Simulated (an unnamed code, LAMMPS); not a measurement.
# Site preference of a vacancy of Se in Zn39S26Se13 with crystalline order left by the classical run (78 atoms): runs compared

At which site of Zn39S26Se13 with crystalline order left by the classical run (78 atoms) does a vacancy of Se cost least, and what about the site decides it?

Computed with the unnamed code: Kohn-Sham DFT, PBE, PAW (set soft_2, large core), plane waves.

## Step 1: The cell as built

The cell holds 78 atoms: 39 Zn, 26 S and 13 Se. Its edges and angles: a = 11.800 Å, b = 11.800 Å, c = 11.800 Å, α = 90.0°, β = 90.0°, γ = 90.0°. 78 atoms (39 Zn, 26 S, 13 Se) placed at random at 4.46 g/cm³, melted at 2500 K for 10 ps at fixed volume with the Stillinger-Weber II-VI potential (Zhou et al., Phys. Rev. B 88, 085309 (2013)). Quenched from 2500 K to 300 K at 10 K/ps and fixed volume, held 5 ps, then minimised at fixed cell.

Limits known from the start: The quench rate of 10 K/ps far exceeds what a furnace or splat quench reaches, so expect more defects and frozen-in strain than in a real sample. The starting topology of bonds comes from the classical model, and needn't be the one that DFT or experiment would give. Only the Γ point is sampled, in a cell whose shortest periodic width is 12 Å.

## Step 2: The reference run

The reference is a single point at the end of the relaxation.

Every defect cell starts from the geometry of this run and is relaxed in the fixed cell.

Its input, with most atom lines left out:

```yaml
crystal:
  lattice:
    - [11.8, 0.0, 0.0]
    - [0.0, 11.8, 0.0]
    - [0.0, 0.0, 11.8]
  atoms:
    - { symbol: Zn, position: [0.85899, 0.20858, 0.01541] }
    - { symbol: Zn, position: [0.39248, 0.89197, 0.21883] }
    - { symbol: Zn, position: [0.55665, 0.01059, 0.48399] }
    - { symbol: Zn, position: [0.59941, 0.37368, 0.92226] }
    - { symbol: Zn, position: [0.27604, 0.14858, 0.3988] }
    - { symbol: Zn, position: [0.93543, 0.7635, 0.15139] }
    - { symbol: Zn, position: [0.5746, 0.19255, 0.19486] }
    [... atom lines 8 to 78 left out ...]
kpoints:
  mp_grid: { grid: [1, 1, 1] }
hamiltonian:
  xc: pbe
  pseudopotentials: { kind: paw, core: large }
scf:
  occupations: { method: gaussian, width: 0.025 }
output:
  forces: true
  stress: true
  populations: intrinsic
  dos:
    method: { smearing: { sigma: 0.1 } }
    de: 0.1
    projected: { site_lists: { S: [S], Se: [Se], Zn: [Zn] } }
  eigenvalues: true
  write_density: true
  write_potential: true
  volumetric_format: npy
```

```
free energy per atom   : -2390.5937 eV/atom
r.m.s. force component : 0.0065 eV/Å
pressure               : 0.827 GPa
```

Filled and empty levels are parted by 0.816 eV (at Γ alone); a semilocal functional tends to put such gaps too low. In a disordered cell it changes from sample to sample, and tail or defect levels can set it.

## Step 3: The runs

Each row is one run, on 4 threads of Intel Xeon Platinum 8488C (Sapphire Rapids), shared host. The free energy is the program's total, comparable only between runs with the same functional, potentials and atoms.

```
                                 run  atoms    outcome  ionic steps, all passes  free energy (eV)     time  host memory (GiB)
           Single point at the start     78  converged                        -       -186463.821     24 s                2.2
                          Relaxation     78  converged                       34       -186466.310  6.1 min                2.2
Single point at the relaxed geometry     78  converged                        -       -186466.310     28 s                2.3
            Vacancy of Se, site Se73     77  converged                       17       -183889.294  4.7 min                2.3
            Vacancy of Se, site Se75     77  converged                       12       -183885.159  3.2 min                2.3
            Vacancy of Se, site Se72     77  converged                       10       -183885.604  2.6 min                2.3
            Vacancy of Se, site Se70     77  converged                        9       -183885.866  2.5 min                2.3
            Vacancy of Se, site Se76     77  converged                        9       -183885.039  2.1 min                2.3
            Vacancy of Se, site Se77     77  converged                       26       -183886.872  5.6 min                2.3
```

In some runs the program notes that potentials were chosen by core size.

The surroundings of site Se73, the cheapest one, after relaxation: 10 atoms, nearest first, with positions taken from that point. Atoms keep their numbers of the cell before the removal, where the removed atom was number 73.

| atom | x | y | z | distance (Å) | bonds |
| --- | --- | --- | --- | --- | --- |
| Zn25 | 1.44 | 0.61 | 0.26 | 1.59 | 4 |
| S43 | 0.03 | -0.83 | 1.66 | 1.85 | 4 |
| S46 | 0.08 | 1.12 | -1.58 | 1.94 | 4 |
| Zn8 | -0.77 | -0.88 | -2.55 | 2.80 | 4 |
| Zn15 | -0.66 | -2.81 | 0.58 | 2.94 | 4 |
| Zn14 | -1.94 | 0.20 | 2.49 | 3.16 | 4 |
| Zn13 | -1.71 | 2.50 | -1.08 | 3.21 | 4 |
| S59 | -2.03 | -2.26 | -1.26 | 3.29 | 4 |
| Se70 | -3.09 | 1.04 | 0.46 | 3.30 | 4 |
| S41 | 3.41 | -0.43 | -0.51 | 3.48 | 4 |

The column of bonds counts only the pairs Zn-S within 2.88 Å, Zn-Se within 3.18 Å; other neighbours, such as metal atoms beside each other in a compound, aren't counted, and periodic images can show an atom twice.

## Step 4: The sites compared

All these cells hold the same atoms, so their energies can be compared with no chemical potential.

| site | neighbours | mean distance (Å) | atoms within 6 Å | energy over the best site (eV) | before relaxation (eV) | gain on relaxing (eV) |
| --- | --- | --- | --- | --- | --- | --- |
| Se73 | Zn2S | 2.43 | 42 | 0.00 | 0.00 | 1.52 |
| Se77 | Zn4 | 2.52 | 43 | 2.42 | 3.02 | 2.12 |
| Se70 | Zn4 | 2.51 | 40 | 3.43 | 3.18 | 1.27 |
| Se72 | Zn4 | 2.49 | 38 | 3.69 | 3.26 | 1.09 |
| Se75 | Zn4 | 2.49 | 39 | 4.13 | 3.52 | 0.90 |
| Se76 | Zn4 | 2.47 | 41 | 4.25 | 3.45 | 0.72 |

Neighbours are those of the relaxed host within 2.83 Å (Zn-Se), 2.54 Å (S-Se); other pairs aren't counted.

## Step 5: What came out

The cheapest site is Se73 (3 neighbours, Zn2S); the dearest, Se76 (4 neighbours, Zn4), costs 4.3 eV more. By coordination the energies over the best site are 0.00 eV with 3 neighbours and 2.42 to 4.25 eV with 4 neighbours. At Se77 (largest move 1.5 Å) other atoms changed place, so the end state is more than the plain defect. Relaxation gains 0.72 to 2.1 eV and leaves the best site the same.

Caveats: Defects are neutral and interact with their images. In a disordered cell the relaxation can also rearrange atoms far from the site. Only 6 of the 13 Se sites were tried; unless symmetry makes the others alike to these, a cheaper one may exist.

The DFT runs together took 28 min of wall time.

[Logs are printed without paths, hosts, clocks, repeated set-up lines and the standing remarks that a program may print on its own settings, such as how far it seeks lower states.]

[Hosts, paths, dates, database ids (printed as entryN), source tags and the programs' standing remarks are cut or masked in the printed files.]
